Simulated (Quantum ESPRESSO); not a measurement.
# Core-hole calculation of the Gd L₃ edge in Gd (Fm-3m), part 3 of 3

Aim: the near-edge shape at the Gd L₃ edge of Gd (Fm-3m), and what the core hole does to it.

Quantum ESPRESSO 7.5; X-ray absorption near-edge structure, plane-wave PAW PBEsol, one-electron final states by a Lanczos continued fraction.

So far. Step 7 (Spectrum with XCH, Gd atom 1): Main maxima below 30 eV (height): 3.1 eV (1.53) and 18.0 eV (0.78).  Step 9 (Spectrum with FCH, Gd atom 1): The scaled spectrum changes by 1 % r.m.s. The highest intensity below 24 eV stays at 3.1 eV.

This is not the structure that Gd takes at ambient pressure and room temperature (hexagonal, No. 194); it is a model or a phase of other conditions.

### Step 10. Reference energy of the cell

Level of this step: plane-wave PAW DFT, PBEsol, scalar-relativistic, self-consistent field (Quantum ESPRESSO).

The cell and mesh change for the next run, so it gets a reference energy of its own.

Contents of scf.in:

```
&control
   calculation='scf', prefix='x', pseudo_dir='../pp', outdir='tmp', tprnfor=.true.
/
&system
   ibrav=0, nat=1, ntyp=1, nbnd=10
   ecutwfc=40, ecutrho=260
   occupations='smearing', smearing='mv', degauss=0.015
/
&electrons
   conv_thr=1.0e-08, electron_maxstep=120
   mixing_beta=0.5
/
ATOMIC_SPECIES
Gd 1.0 Gd.pbesol-spdn-kjpaw.UPF
CELL_PARAMETERS angstrom
  0.00000000 2.58581909 2.58581909
  2.58581909 0.00000000 2.58581909
  2.58581909 2.58581909 0.00000000
ATOMIC_POSITIONS crystal
Gd   0.00000000 0.00000000 0.00000000
K_POINTS automatic
8 8 8 0 0 0
```

Command:

```console
$ OMP_NUM_THREADS=1 mpirun --oversubscribe --bind-to none -np 4 pw.x -nk 4 -in scf.in > scf.out
```

Log:

```text
     [... banner and references ...]
[banner, memory and clock lines left out]
using ibrav=0 with symmetry is DISCOURAGED, use correct ibrav instead

     G-vector sticks info

     bravais-lattice index     =            0
     lattice parameter (alat)  =       6.9105  a.u.
     unit-cell volume          =     233.3571 (a.u.)^3
     number of atoms/cell      =            1
     number of atomic types    =            1
[...]
hartree contribution      =      11.20343496 Ry
     xc contribution           =     -62.33389183 Ry
     ewald contribution        =     -56.76552328 Ry
     one-center paw contrib.   =    -427.15605199 Ry

     convergence has been achieved in   6 iterations

     Forces acting on atoms (cartesian axes, Ry/au):

     atom    1 type  1   force =     0.00000000    0.00000000    0.00000000

     Total force =     0.000000     Total SCF correction =     0.000000

     XML data file, charge density, pseudopotentials, collected wavefunctions
[key lines of the parts left out:]
!    total energy              =    -549.32061480 Ry
the Fermi energy is     9.6133 ev
```

It took 2.7 s on 4 MPI ranks of Arm Neoverse V1, shared host; peak memory 0.06 GiB.

### Step 11. Cell with XCH, Gd atom 1

A smaller cell brings the holes closer; here they are 3.7 Å apart.

Changed against the first core-hole run: supercell atoms from 6 to 1.

scf.in, as its differences from that of step 10:

```diff
@@ -13,3 +13,3 @@
 ATOMIC_SPECIES
-Gd 1.0 Gd.pbesol-spdn-kjpaw.UPF
+Gd0 1.0 Gd.pbesol-spdn-kjpaw-2pch.UPF
 CELL_PARAMETERS angstrom
@@ -19,3 +19,3 @@
 ATOMIC_POSITIONS crystal
-Gd   0.00000000 0.00000000 0.00000000
+Gd0  0.00000000 0.00000000 0.00000000
 K_POINTS automatic
```

Log:

```text
     [... banner and references ...]
[banner, memory and clock lines left out]
using ibrav=0 with symmetry is DISCOURAGED, use correct ibrav instead

     G-vector sticks info

     bravais-lattice index     =            0
     lattice parameter (alat)  =       6.9105  a.u.
     unit-cell volume          =     233.3571 (a.u.)^3
     number of atoms/cell      =            1
     number of atomic types    =            1
[...]
hartree contribution      =      13.52220822 Ry
     xc contribution           =     -60.61804541 Ry
     ewald contribution        =     -67.55566407 Ry
     one-center paw contrib.   =    -414.23974643 Ry

     convergence has been achieved in   8 iterations

     Forces acting on atoms (cartesian axes, Ry/au):

     atom    1 type  1   force =     0.00000000    0.00000000    0.00000000

     Total force =     0.000000     Total SCF correction =     0.000000

     XML data file, charge density, pseudopotentials, collected wavefunctions
[key lines of the parts left out:]
!    total energy              =    -547.38815870 Ry
the Fermi energy is     9.9062 ev
```

Wall time 3.1 s (4 MPI ranks); peak memory 0.06 GiB.

### Step 12. Spectrum with XCH, Gd atom 1

Changed against the first core-hole run: supercell atoms from 6 to 1.

Contents of xspectra.in:

```
&input_xspectra
   calculation='xanes_dipole', edge='L3'
   prefix='x', outdir='tmp', xiabs=1, xe0=9.9062
   xonly_plot=.false., x_save_file='xanes.sav'
   xniter=3000, xcheck_conv=20, xerror=0.005
   xcoordcrys=.false., xepsilon(1)=1, xepsilon(2)=0, xepsilon(3)=0
/
&plot
   xnepoint=501, xemin=-10, xemax=70, terminator=.true., cut_occ_states=.true.
   xgamma=0.4
/
&pseudos
   filecore='../Gd.wfc'
/
&cut_occ
   cut_desmooth=0.1, cut_stepl=0.05, cut_stepu=0.05, cut_ierror=1e-5
/
8 8 8 0 0 0
```

Command:

```console
$ OMP_NUM_THREADS=1 mpirun --oversubscribe --bind-to none -np 4 xspectra.x -nk 4 -in xspectra.in > xspectra.out
```

Log:

```text
     [... banner and references ...]
Reading input_file

     calculation: xanes_dipole

     xepsilon  [cartesian coordinates]:   1.000000   0.000000   0.000000

     xonly_plot: FALSE
        => complete calculation: Lanczos + spectrum plot

     filecore (core-wavefunction file): ../Gd.wfc

     main plot parameters:
        cut_occ_states: TRUE
        gamma_mode:  constant
        -> using xgamma [eV]:  0.40
        xemin [eV]: -10.00
        xemax [eV]:  70.00
        xnepoint:  501
        xe0 [eV]:   9.906200 (energy zero read in input file)

[...]
Results of STEP 1 successfully written in x_save_file
     x_save_file name:
     ->  xanes.sav
     x_save_file version:  2

     ... End STEP 1 ...

     ... Begin STEP 2 ...

     The spectrum is calculated using the following parameters:
        xe0 [eV]:    9.9062
        the occupied states are elimintate from the spectrum
        xemin [eV]: -10.00
        xemax [eV]:  70.00
        xnepoint:  501
        constant broadening parameter [eV]:    0.400
        Core level energy [eV]:  -7243.
         (from electron binding energy of neutral atoms in X-ray data booklet)

     Cross-section successfully written in xanes.dat

     ... End STEP 2 ...

                                END JOB XSpectra
```

The job ended after 71 s (4 MPI ranks; peak memory 0.1 GiB; 4.7 min of CPU time).

These settings depart from the first run's and aren't meant as converged.

The scaled spectrum changes by 6 % r.m.s. The highest intensity below 24 eV goes from 3.1 eV (1.53) to 3.1 eV (1.70).

```csv
E (eV),first run,this run
-2.0,0.45,0.47
-0.5,0.83,0.86
1.0,1.31,1.37
2.5,1.52,1.67
4.0,1.52,1.60
5.5,1.34,1.23
7.0,1.05,0.97
8.5,0.90,0.88
10.0,0.88,0.88
11.5,0.84,0.79
13.0,0.74,0.71
14.5,0.70,0.69
16.0,0.73,0.74
17.5,0.78,0.78
19.0,0.77,0.75
20.5,0.73,0.70
22.0,0.71,0.70
23.5,0.71,0.69
25.0,0.68,0.65
26.5,0.67,0.65
28.0,0.69,0.68
29.5,0.70,0.69
31.0,0.71,0.71
```

### Step 13. What the core hole does

Both curves are counted from their own zero, so only the shift of weight within the empty states shows.

```csv
E (eV),no hole,XCH
-2.0,0.34,0.45
-1.0,0.50,0.68
0.0,0.73,1.00
1.0,0.97,1.31
2.0,1.16,1.48
3.0,1.30,1.53
4.0,1.41,1.52
5.0,1.46,1.43
6.0,1.37,1.24
7.0,1.20,1.05
8.0,1.05,0.93
9.0,0.97,0.88
10.0,0.96,0.88
11.0,0.95,0.86
12.0,0.89,0.80
13.0,0.82,0.74
14.0,0.76,0.70
15.0,0.75,0.70
16.0,0.77,0.73
17.0,0.80,0.77
18.0,0.82,0.78
19.0,0.81,0.77
20.0,0.79,0.74
21.0,0.76,0.72
22.0,0.74,0.71
23.0,0.74,0.71
24.0,0.73,0.70
25.0,0.72,0.68
26.0,0.70,0.67
27.0,0.69,0.67
28.0,0.71,0.69
29.0,0.72,0.70
30.0,0.72,0.71
31.0,0.74,0.71
32.0,0.75,0.70
```

With each curve scaled to its own mean, the area from −2 to 6 eV with the hole is 9.8 against 8.4, and the centre of weight from −1 to 20 eV moves by -0.6 eV: the hole pulls the absorber's empty states down.

### Step 14. Runs not followed above

These runs aren't followed: redraws of a spectrum that repeat one shown, runs with a planted fault or a state judged unsound, or a program's part that gave no sound spectrum.

| program | step | status | elapsed |
| --- | --- | --- | --- |
| Quantum ESPRESSO | no core hole, redrawn | converged | 20 s |
| Quantum ESPRESSO | spectrum with XCH, redrawn | converged | 12 s |

### Step 15. Outcome

| Quantity | Value |
| --- | --- |
| absorber and edge | Gd L₃, atom 1 of the ground-state input (counted from 1) |
| surroundings | 12 Gd at 3.66 Å (cuboctahedral, site symmetry m-3m) |
| highest intensity below 24 eV | 3.1 eV above the zero, height 1.53 |

**Reading.** The Gd L₃ edge of atom 1, with 12 Gd at 3.66 Å (cuboctahedral, site symmetry m-3m), has its highest intensity of the first 24 eV at 3.1 eV above the zero, 1.5 times the mean level of the first 20 eV (Lorentzian half width 2 eV (not a setting of the program: the run's 0.4 eV curve was folded afterwards with a further Lorentzian)). With each curve scaled to its own mean, the area from −2 to 6 eV with the hole is 9.8 against 8.4, and the centre of weight from −1 to 20 eV moves by -0.6 eV: the hole pulls the absorber's empty states down. Changing the core hole to FCH alters the shape by 1 % r.m.s., so the result is insensitive to this choice. A cell with holes 3.7 Å apart changes the curve by 6 % r.m.s. (5 % after the best shift). Only the L₃ part is meant: spin–orbit coupling of the core level isn't computed and the L₂ copy isn't added. The run has no spin polarisation, although Gd can carry a moment. Lanthanide 4f electrons are frozen in the core. The holes are only 6.3 Å apart, so the shape is probably not converged with cell size; no larger cell was run here. The structure is a computed Materials Project entry and may be a hypothetical form.

[Banner, clock and machine lines of the logs are left out without a mark of their own.]

[Logs are printed without paths, hosts, clocks, repeated set-up lines and the standing remarks that a program may print on its own settings, such as how far it seeks lower states.]

[Hosts, paths, dates, database ids (printed as entryN), source tags and the programs' standing remarks are cut or masked in the printed files.]

[Lists of maxima count a maximum above −3 eV only where it reaches 4 % of the highest in the window and stands out from its surroundings by 2 % of it (1.5 % where it reaches 55 %); shoulders and weaker maxima are passed over, and of the rest the first, up to two pre-edge ones and the few strongest are named.]
